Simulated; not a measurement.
# Cubic perovskite-type RbCaH3, size series (1715 atoms): a single point, part 2 of 2

What does DFT give for cubic perovskite-type RbCaH3, size series (1715 atoms) as built?

Kohn-Sham DFT, PBE, PAW (set soft_2), localised support functions (medium).

The cell: 343 Rb, 343 Ca and 1029 H. The Brillouin zone is sampled at Γ only, in a cell whose shortest periodic width is 32 Å.

So far. Step 4 (Support functions low): Forces differ from the reference by 0.072 meV/Å r.m.s., 0.035 % of their size.

**5. Functional r2SCAN**

The meta-GGA r2SCAN uses the kinetic energy density as well as the density and its gradient.

This step: Kohn-Sham DFT, r2SCAN, PAW (set soft_2), localised support functions (medium).

Input file input.yaml:

```yaml
crystal:
  lattice:
    - [31.829, 0.0, 0.0]
    - [0.0, 31.829, 0.0]
    - [0.0, 0.0, 31.829]
  atoms:
    [... the 1715 atom lines of step 2 ...]
kpoints:
  mp_grid: { grid: [1, 1, 1] }
hamiltonian:
  xc: r2scan
scf:
  occupations: { method: gaussian, width: 0.05 }
  eigensolver: { kind: { support_functions: { accuracy: medium } } }
  max_iter: 150
output:
  forces: true
```

On the command line:

```sh
> dft run input.yaml --threads 32 --pin off --max-ram 143360MiB --backend cuda --events-out ev --progress --plain --runs-dir out
```

Numbers of over 12 decimals in the logs are rounded to 6 here.

The program printed:

```text
[...]
GPU FFT provider: cuFFT
GPU libraries: cuBLAS 13.8.1, cuFFT 12.4.0, cuSOLVER 12.3.2
[...]
Crystal: 1715 atoms, lattice volume = 32245.490 Å³
Basis set: ecut = 500 eV, 818497 PW (Γ), exchange–correlation on 720×720×720 points (27 copies of the dense FFT grid, shifted against one another)
Bands: 4528, of which v1, the nominal top of the filled ones, is band 3773 counted from 1 (3772 counted from 0)
Symmetry: 1 space group operations
k-points: 1
[...]
GPU buffer pool allocated for 13824000 grid points (all kernels)
Eigensolver: Support functions (medium, 180×180×180 points, laid for a spacing of at most 0.194978 Å, radius 4.339044 Å, 1 species' potentials softened for the grid, 3 wholly corrected for its errors in the mean over positions, 0 with the egg-box correction, energy correction by stochastic trace)
[...]
SCF iter   1: F=—  HF=-1766203.709676 eV  |F-HF|=—  |Δ(HF+E_count)|=         —  Δρ=5.96e-2  dr2=1.33e3  dr2_τ=1.43e1  ethr=1.00e-1
[...]
SCF iter  10: F=-1766429.166277 eV  HF=-1766429.166277 eV  |F-HF|=4.75e-8  |Δ(HF+E_count)|=   1.14e-2  Δρ=1.09e-6  dr2=5.46e-7  dr2_τ=2.40e-8  ethr=1.06e-10
SCF 1 converged in 10 iterations: F = -1766429.272219 eV  dr2 = 5.46e-7
[...]
SCF converged after 10 iterations
[...]
Free energy (F): -1766429.272219 eV
[...]
Internal energy: -1766429.272219 eV  (E = F + TS)
E sigma→0 (E₀):  -1766429.272219 eV
Fermi energy:    3.856533 eV
[...]
--- Forces (eV/Å), atoms counted from 1 ---
[... 1715 lines of forces left out ...]
  max |Σ_I F_I| component: 1.85e-2 eV/Å
--- Band table (eV) ---
[... left out ...]
[...]
```

It took 23 s on 1 × NVIDIA GB200 with 32 threads of Arm Neoverse V2, shared host; peak memory 9 GiB.

That memory is the host's; the program planned up to 47 GiB on the GPU.

Forces differ from the reference by 11 meV/Å r.m.s., 5.3 % of their size; the gap by +0.45 eV.

**6. Support functions high**

The support functions are set to the level high, against medium in the reference.

This step: Kohn-Sham DFT, PBE, PAW (set soft_2), localised support functions (high).

input.yaml, the sections that differ from step 5:

```yaml
hamiltonian:
  xc: pbe
scf:
  occupations: { method: gaussian, width: 0.05 }
  eigensolver: { kind: { support_functions: { accuracy: high } } }
  max_iter: 150
# crystal, kpoints, output: as in step 5
```

The program printed:

```text
[...]
GPU FFT provider: cuFFT
GPU libraries: cuBLAS 13.8.1, cuFFT 12.4.0, cuSOLVER 12.3.2
[...]
Crystal: 1715 atoms, lattice volume = 32245.490 Å³
Basis set: ecut = 420 eV, 630235 PW (Γ), exchange–correlation on 450×450×450 points (8 copies of the dense FFT grid, shifted against one another)
Bands: 4528, of which v1, the nominal top of the filled ones, is band 3773 counted from 1 (3772 counted from 0)
Symmetry: 1 space group operations
k-points: 1
[...]
GPU buffer pool allocated for 11390625 grid points (all kernels)
Eigensolver: Support functions (high, 180×180×180 points, laid for a spacing of at most 0.192795 Å, radius 4.775735 Å, 1 species' potentials softened for the grid, 3 wholly corrected for its errors in the mean over positions, 3 with the egg-box correction, energy correction by stochastic trace)
[...]
SCF iter   1: F=—  HF=-1760816.069311 eV  |F-HF|=—  |Δ(HF+E_count)|=         —  Δρ=5.99e-2  dr2=1.35e3  ethr=1.00e-1
[...]
SCF iter  12: F=—  HF=-1760860.103287 eV  |F-HF|=—  |Δ(HF+E_count)|=   4.10e-3  Δρ=9.47e-7  dr2=1.89e-7  ethr=8.38e-12  κ⁻¹=2.5e-8(r=7)
SCF iter  13: F=-1760860.104987 eV  HF=-1760860.104987 eV  |F-HF|=3.73e-9  |Δ(HF+E_count)|=   1.70e-3  Δρ=3.20e-7  dr2=4.04e-8  ethr=2.50e-12
SCF 1 converged in 13 iterations: F = -1760860.135802 eV  dr2 = 4.04e-8
[...]
SCF converged after 13 iterations
[...]
Free energy (F): -1760860.135802 eV
[...]
Internal energy: -1760860.135802 eV  (E = F + TS)
E sigma→0 (E₀):  -1760860.135802 eV
Fermi energy:    3.887682 eV
[...]
Σ components = -1760860.135802   (vs F -1760860.135802, Δ=0.00e0)
--- Forces (eV/Å), atoms counted from 1 ---
[... 1715 lines of forces left out ...]
  max |Σ_I F_I| component: 7.17e-4 eV/Å
--- Band table (eV) ---
[... left out ...]
[...]
```

The job ended after 31 s (1 × NVIDIA GB200 with 32 threads; peak memory 7.2 GiB; 74 s of CPU time).

That memory is the host's; the program planned up to 52.1 GiB on the GPU.

The program notes that the correction for the support functions is uncertain.

Forces differ from the reference by 0.17 meV/Å r.m.s., 0.086 % of their size.

**7. Cost against change**

Differences are against the support-function reference (Kohn-Sham DFT, PBE, PAW (set soft_2), localised support functions (medium)), whose r.m.s. force component is 0.205 eV/Å. Energies are set beside the reference only for runs with its functional, potentials and electron count. Times are for 1 × NVIDIA GB200 with 32 threads of Arm Neoverse V2, shared host. The reference's time includes the DOS, the stress and grids, which some other runs skip.

```tsv
run	Δ force, r.m.s. (meV/Å)	share of r.m.s. force (%)	Δ energy (meV/atom)	Δ gap (eV)	cycles	time	host memory (GiB)	planned on the GPU (GiB)
reference	-	-	-	-	11	27 s	8.6	25
support functions low	0.072	0.0352	1.0e-4	0	9	14 s	5.1	25
functional r2SCAN	10.8	5.25	-	0.452	10	23 s	9.0	47
support functions high	0.175	0.0856	-0.037	-4.0e-4	13	31 s	7.2	52
```

**8. Outcome**

| Property | Result |
| --- | --- |
| free energy per atom | -1026.7406 eV/atom |
| density | 2.271 g/cm³ |
| pressure | 0.02228 GPa |
| r.m.s. force component | 0.2046 eV/Å |
| gap (highest filled to lowest empty level) | 2.937 eV |
| wall time of the 4 DFT runs | 96 s |

What this shows: The highest filled and lowest empty levels differ by 2.94 eV (at Γ alone); a semilocal functional tends to put such gaps too low. With the cutoffs above, all Ca atoms have 6, all H atoms have 6 and all Rb atoms have 12 bonded neighbours.

The change to functional r2SCAN moves the forces by 11 meV/Å r.m.s. (5.3 %). Among numerical settings the shift of the forces runs from 0.072 meV/Å (support functions low) to 0.17 meV/Å (support functions high).

What to keep in mind: The geometry starts from published positions, was displaced at random and isn't relaxed at this level: its force components are 0.20 eV/Å r.m.s.

[Logs are printed without paths, hosts, clocks, repeated set-up lines and the standing remarks that a program may print on its own settings, such as how far it seeks lower states.]

[Hosts, paths, dates, database ids (printed as entryN), source tags and the programs' standing remarks are cut or masked in the printed files.]
